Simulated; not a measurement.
# BaC2 after a short run at 150 K: unfolded bands, part 3 of 3

How much of the parent's band structure survives atomic motion in BaC2 after a short run at 150 K? Spin–orbit coupling is left out of the bands unless a step names it.

DFT, LDA, plane-wave PAW, default files, scalar-relativistic.

So far, gap on the k-mesh (eV): step 3 (effective bands) 1.51.

### Step 4. The host crystal

System of this step: BaC2. The structure is tetragonal, space group I4/mmm (No. 139). Conventional cell: a = 4.407 Å, b = 4.407 Å, c = 7.269 Å, α = 90.00°, β = 90.00°, γ = 90.00°. Nearest to Ba lie 10 C at 3.00 to 3.18 Å. Nearest to C lie 1 C at 1.26 Å and 5 Ba at 3.00 to 3.18 Å. Farther neighbours are not listed.

The perfect host is the reference for the supercell.

input.yaml reads:

```yaml
crystal:
  lattice:
    - [-2.203521, 2.203521, 3.634493]
    - [2.203521, -2.203521, 3.634493]
    - [2.203521, 2.203521, -3.634493]
  atoms:
    - { symbol: Ba, position: [0.0, 0.0, 0.0] }
    - { symbol: C, position: [0.412992, 0.412992, 0.0] }
    - { symbol: C, position: [0.587008, 0.587008, 0.0] }
kpoints:
  mp_grid: { grid: [10, 10, 10] }
  band_path:
    path:
      - [0.0, 0.0, 0.0]
      - [0.0, 0.0, 0.5]
      - [0.25, 0.25, 0.25]
      - [0.0, 0.5, 0.0]
      - [0.0, 0.0, 0.0]
      - [0.5, 0.5, -0.5]
      - [0.341894, 0.658106, -0.341894]
    npoints: 11
scf:
  occupations: { method: fermi_dirac, width: 0.02 }
  n_extra_bands: 12
hamiltonian:
  xc: lda
  pseudopotentials: { kind: paw }
output:
  forces: true
  stress: true
  dos:
    projected: true
    de: 0.05
    e_range: [-30, 12]
    nscf_kmesh: { grid: [12, 12, 12] }
  fatbands: true
```

Command:

```sh
$ dft run input.yaml --threads 2 --pin off --max-ram 6144MiB --backend cpu --events-out ev --progress --plain --runs-dir out
```

Numbers of over 12 decimals in the logs are rounded to 6 here.

The program printed:

```text
[...]
Crystal: 3 atoms, lattice volume = 70.589 Å³
Basis set: ecut = 420 eV, 1373 PW (Γ)
Bands: 21, of which v1, the nominal top of the filled ones, is band 9 counted from 1 (8 counted from 0)
Symmetry: 16 space group operations
[...]
k-points: 102 of 1000
[...]
SCF iter   1: F=—  HF=-6264.871909 eV  |F-HF|=—  |Δ(HF+E_count)|=         —  Δρ=5.13e-3  dr2=1.76e-2  ethr=1.77e-3  ⟨swp⟩=6.9  Hψ=14666  notcnv=0  defer=42
[...]
SCF iter   7: F=-6264.864540 eV  HF=-6264.864540 eV  |F-HF|=1.89e-10  |Δ(HF+E_count)|=   4.36e-8  Δρ=4.02e-7  dr2=2.24e-10  ethr=5.56e-10  ⟨swp⟩=9.7  Hψ=12758  notcnv=0
SCF 1 converged in 7 iterations: F = -6264.864540 eV  dr2 = 2.24e-10
[...]
SCF converged after 7 iterations
Free energy (F): -6264.864540 eV
[...]
Internal energy: -6264.864540 eV  (E = F + TS)
E sigma→0 (E₀):  -6264.864540 eV
Fermi energy:    5.098575 eV
[...]
--- Forces (eV/Å), atoms counted from 1 ---
  atom   1  Ba     0.00000000    -0.00000000    -0.00000000
  atom   2  C     -0.00000000     0.00000000     0.59465314
  atom   3  C      0.00000000    -0.00000000    -0.59465314
  max |Σ_I F_I| component: 1.11e-16 eV/Å
--- Stress (GPa, compression-positive) ---
       -3.545237       0.000000      -0.000000
        0.000000      -3.545237      -0.000000
        0.000000      -0.000000      -5.498451
  P = ⅓ Tr σ = -4.1963 GPa (-41.963 kbar)
--- Band table (eV; the first three rows and the last of 102) ---
  k-point 0: bands = [... 5 lower, 1.9242, 2.6221, 3.4654, 3.4654, 7.5213, 7.5213, 8.0571, 9.0011, ... 8 higher]
  k-point 1: bands = [... 5 lower, 1.8832, 2.5730, 3.3000, 3.4382, 7.2693, 7.8498, 8.3702, 9.3224, ... 8 higher]
  k-point 2: bands = [... 5 lower, 1.8098, 2.4187, 3.2363, 3.3972, 6.7478, 8.7459, 9.2174, 9.8037, ... 8 higher]
  k-point 101: bands = [... 5 lower, 1.5006, 3.3284, 3.3284, 4.1076, 6.9825, 10.1433, 10.7290, 10.7290, ... 8 higher]
```

Wall time 11 s (2 threads of Arm Neoverse V1, shared host); peak memory 0.41 GiB.

Numbers from this step:

- free energy: -6264.8645 eV
- Fermi energy: 5.099 eV
- symmetry operations: 16
- pressure: -4.196 GPa
- gap on the k-mesh: 1.498 eV
- gap on the path: 1.498 eV
- least direct gap on the path: 2.190 eV
- valence top on path: 0 eV

The electronic bands at the labelled points (eV, zero at the valence-band maximum; v1 is the highest filled band, c1 the lowest empty one):

```csv
point,v4,v3,v2,v1,c1,c2,c3,c4
Γ,-2.39,-1.69,-0.85,-0.85,3.21,3.21,3.74,4.69
0.45 of the way,-2.52,-1.91,-1.05,-0.92,2.29,4.75,5.20,5.62
X,-2.52,-1.19,-0.88,-0.70,1.50,5.50,6.39,7.32
0.45 of the way,-2.76,-1.17,-0.95,-0.38,1.85,4.57,6.46,7.89
P,-3.02,-1.10,-1.10,-0.02,3.00,3.00,6.63,7.65
0.45 of the way,-3.15,-1.47,-1.32,-0.01,3.46,3.57,6.51,7.12
N,-3.32,-1.94,-1.61,0.00,4.52,5.26,5.43,6.01
0.55 of the way,-2.92,-1.54,-1.21,-0.68,3.41,3.80,4.40,5.72
Γ,-2.39,-1.69,-0.85,-0.85,3.21,3.21,3.74,4.69
0.45 of the way,-3.17,-0.94,-0.94,-0.32,3.19,4.29,4.29,5.19
M,-2.81,-0.98,-0.98,-0.21,2.67,5.83,6.42,6.42
0.45 of the way,-2.82,-1.22,-1.11,-0.22,3.03,6.08,6.24,6.40
S,-2.81,-1.76,-1.43,-0.35,4.22,4.84,5.73,6.79
```

Of the projections kept (Ba s, Ba p, C s, C p, not projected), the largest for each band there; the rest of the weight can lie on other orbitals:

```csv
point,v4,v3,v2,v1,c1,c2,c3,c4
Γ,C s 0.56,C p 0.58,C p 0.97,C p 0.97,C p 0.58,C p 0.58,not projected 1.00,not projected 0.46
X,C s 0.52,C p 0.92,C p 0.95,C p 0.66,C p 0.58,C p 0.59,not projected 0.94,not projected 1.00
P,C s 0.48,C p 0.93,C p 0.93,C p 0.67,C p 0.52,C p 0.52,not projected 0.95,not projected 0.91
N,C p 0.46,C p 0.86,C p 0.97,C p 0.68,C p 0.72,not projected 0.62,C p 0.82,not projected 0.97
Γ,C s 0.56,C p 0.58,C p 0.97,C p 0.97,C p 0.58,C p 0.58,not projected 1.00,not projected 0.46
M,C p 0.47,C p 0.96,C p 0.96,C p 0.66,not projected 1.00,Ba s 0.76,C p 0.80,C p 0.80
```

The electronic bands as a text plot (rows in eV, shown from -8.0 to 5.9 only):

```
    5.6 |+   ++++++++++            ++++   ++   +      ++++++  +++
    5.0 | +++ +++      +            +++++   ++   +++++ +        +
    4.5 |+  ++          +         ++++++++++  +++   +++
    3.9 |++++            +      +++    +++++++++++++            +
    3.3 |+++              + ++++         ++++++++++++++       ++
    2.7 |  +++            ++                           +++++++
    2.1 |     ++++      ++
    1.6 |         ++++++
    1.0 |
    0.4 |
   -0.2 |               *****************           *************
   -0.8 |*****************               ********************
   -1.3 |   ****  ****************************  **          *****
   -1.9 |*********               *********    **                *
   -2.5 |****************                   ******
   -3.1 |                *******************      ***************
   -3.7 |
   -4.2 |
   -4.8 |
   -5.4 |
   -6.0 |
   -6.6 |
   -7.1 |
   -7.7 |
         Γ            X    P         N         Γ           M    S
```

The DOS has structure finer than the step of the table below, so its rows give means over 1 eV, whole bins alone (the curve runs from -27.4 to 8.86 eV). Peaks (eV: height): total -25.9: 20, -11.0: 20.0, -10.6: 5.90, 7.9: 5.63; C 2p -3.1: 1.71, -1.2: 4.79, 0.0: 2.99, 5.1: 1.08; Ba 5p -11.0: 19.4; C 2s -12.2: 2.51, -10.6: 1.17, -3.1: 1.63, 0.0: 0.917; Ba 6s -3.1: 0.282, 6.0: 0.436, 7.9: 0.479, 8.4: 0.410.

* holds the states left over by the projection beside any projected weight of its own. DOS against E, zero at the valence-band maximum; means over each step; 7 of 8 lines; values in states/eV/cell:

```csv
E (eV),total,C 2p,Ba 5p,C 2s,Ba 6s,Ba 5d*,Ba 6p
-26,2.00,0.0357,3.0e-5,0.00238,0.0222,0,0
-25,0,0,0,0,0,0,0
-24,0,0,0,0,0,0,0
-23,0,0,0,0,0,0,0
-22,0,0,0,0,0,0,0
-21,0,0,0,0,0,0,0
-20,0,0,0,0,0,0,0
-19,0,0,0,0,0,0,0
-18,0,0,0,0,0,0,0
-17,0,0,0,0,0,0,0
-16,0,0,0,0,0,0,0
-15,0,0,0,0,0,0,0
-14,0,0,0,0,0,0,0
-13,0.164,0.0243,0.0548,0.0811,0.00373,0,0
-12,1.84,0.303,0.484,0.964,0.0780,4.5e-4,0
-11,5.72,0.286,5.09,0.329,0.00787,0.00639,0
-10,0.282,0.0298,0.186,0.0652,1.3e-4,0.00133,0
-9,0,0,0,0,0,0,0
-8,0,0,0,0,0,0,0
-7,0,0,0,0,0,0,0
-6,0,0,0,0,0,0,0
-5,0,0,0,0,0,0,0
-4,0,0,0,0,0,0,0
-3,1.97,0.897,0,0.896,0.101,0.0372,0.0389
-2,1.66,1.45,0,0.0480,0.104,0.0367,0.0188
-1,2.92,2.61,0,0.0834,0.0822,0.0670,0.0791
0,1.45,0.966,0,0.291,0.0770,0.0844,0.0272
1,9.5e-4,5.4e-4,0,0,0,4.0e-4,0
2,0.320,0.178,0,0.00179,6.3e-4,0.140,4.5e-5
3,0.987,0.449,0,0.00788,0.00500,0.525,3.7e-4
4,1.44,0.579,0,0.0114,0.0182,0.829,9.4e-4
5,1.97,0.804,0,0.0331,0.115,1.02,0.00262
6,2.43,0.519,0,0.0646,0.331,1.51,0.00431
7,3.10,0.338,0,0.0498,0.194,2.52,0.00263
8,4.67,0.519,0,0.171,0.359,3.62,0.00377
```

Maxima picked by a test of local sharpness, so broad peaks and shoulders can be missing; peaks within 0.45 eV of a curve's cut are left out. Valence peaks, by row:

```csv
photon energy (eV),binding energy (eV),height (% of the maximum within 13 eV),main shell,its share (%)
21.2,2.961,33.34,C 2p,80.96
21.2,1.311,100,C 2p,97.64
21.2,0.2114,53,C 2p,88.07
100,25.91,13.01,Ba 5s,95.98
100,12.16,54.87,C 2s,64.85
100,11.01,70.07,Ba 5p,67.63
100,2.961,83.12,C 2s,67.36
100,1.311,100,C 2p,95.58
100,0.1614,76.55,C 2p,59.65
1487,25.91,19.9,Ba 5s,99.09
1487,11.01,100,Ba 5p,97.65
1487,2.961,8.405,C 2s,81.29
1487,0.1614,6.377,C 2s,57.36
5415,25.91,27.03,Ba 5s,99.34
5415,11.01,100,Ba 5p,99.09
```

The spectra weight each projected shell by its atomic cross section (Dirac–Hartree–Slater) and angular factor, for unpolarised light with the analyser at 54.7° from the beam. Broadening, on top of any smearing of the DOS itself: a Gaussian of 0.35 eV and a Lorentzian of 0.1 eV plus 0.08 times the binding energy (full widths), Fermi edge at 20 K. Curves are cut 10 eV under the photon energy, above any shell that the free atom's threshold puts out of reach, or at the lower edge of the window: 10 eV at 21.2 eV, 27.5 eV at 100 eV, 27.5 eV at 1486.7 eV and 27.5 eV at 5414.7 eV. Dipole terms alone, which is rough above 3 keV; no background, satellites or final-state effects.

How the area divides among the shells (%):

```csv
shell,21.2 eV,100 eV,1486.7 eV,5414.7 eV
Ba 5s,0.0,7.9,21.7,28.7
Ba 5p,0.0,19.1,68.7,67.7
C 2s,4.4,35.3,7.5,2.4
C 2p,92.4,37.3,0.6,0.0
Ba 5d*,3.1,0.1,0.9,0.3
```

Cross sections used, in Mb an electron:

```csv
shell,21.2 eV,100 eV,1486.7 eV,5414.7 eV
Ba 5s,-,0.064,0.0014,1.3e-4
Ba 5p,-,0.047,0.0014,9.2e-5
C 2s,0.58,0.18,3.1e-4,6.8e-6
C 2p,2.7,0.079,9.8e-6,5.9e-8
Ba 5d*,2.4,0.0080,4.6e-4,1.1e-5
```

At this level the gap is 1.50 eV on the path.

### Step 5. Outcome

| Property | Result |
| --- | --- |
| least gap of the main run, on its meshes and path | 1.51 eV |
| valence top among the solved points | 0.00 eV, weight 0.59 at (0.00, 0.50, 0.50) of the small cell's zone |
| conduction bottom among the solved points | 1.51 eV, weight 0.91 at (0.00, 0.00, 0.50) of the small cell's zone |
| weight of the stored levels near the edges (6 eV each way at most) held by levels of under half a state | 48 %, in 27.6 levels a point |
| strongest listed peak within 13 eV of the zero, at 1486.7 eV | 11.1 eV binding, mostly Ba 5p |
| strongest listed peak within 13 eV of the zero, at 21.2 eV | 1.3 eV binding, mostly C 2p |

**Reading.** In BaC2 after a short run at 150 K, 31 % of the unfolded weight of the stored levels near the edges (6 eV each way at most) lies in levels of weight 0.8 or more, which follow one band of the small cell, and 48 % in levels under 0.5 (counting the strongest levels, 40 or so a point); close or degenerate levels can share a band's weight without a visible splitting, and the cell has a gap of 1.51 eV. At 21.2 eV the valence spectrum has its highest listed peaks within 9.55 eV at 0.2 eV (C 2p), 1.3 eV (C 2p), 1.6 eV (C 2p) and 3.1 eV (C 2p). At 1486.7 eV the valence spectrum has its highest listed peak within 13 eV at 11.1 eV (Ba 5p). The shell named is the one with most of the intensity, cross sections included, not always the one with most states there. The structure comes from a computed Materials Project entry, not from a measurement. The spectra rest on a 4×4×4 mesh, so closely spaced maxima can be ripples of the mesh. Spin–orbit coupling is left out, which matters for the heavy atoms here. Semilocal Kohn–Sham gaps are too small. Point labels of the unfolded spectra are those of the small cell's ideal zone; band tables of other cells use their own zones, and a strained cell shifts the points a little. One cell of 24 atoms and one direction of each star were sampled; over many such cells the split levels would merge into broadened bands.

[Logs are printed without paths, hosts, clocks, repeated set-up lines and the standing remarks that a program may print on its own settings, such as how far it seeks lower states.]

[Hosts, paths, dates, database ids (printed as entryN), source tags and the programs' standing remarks are cut or masked in the printed files.]

[Maps of the electrostatic potential energy from the program leave out the sawtooth potential of an applied field or a dipole correction, so their vacuum need not be flat; work functions include it.]
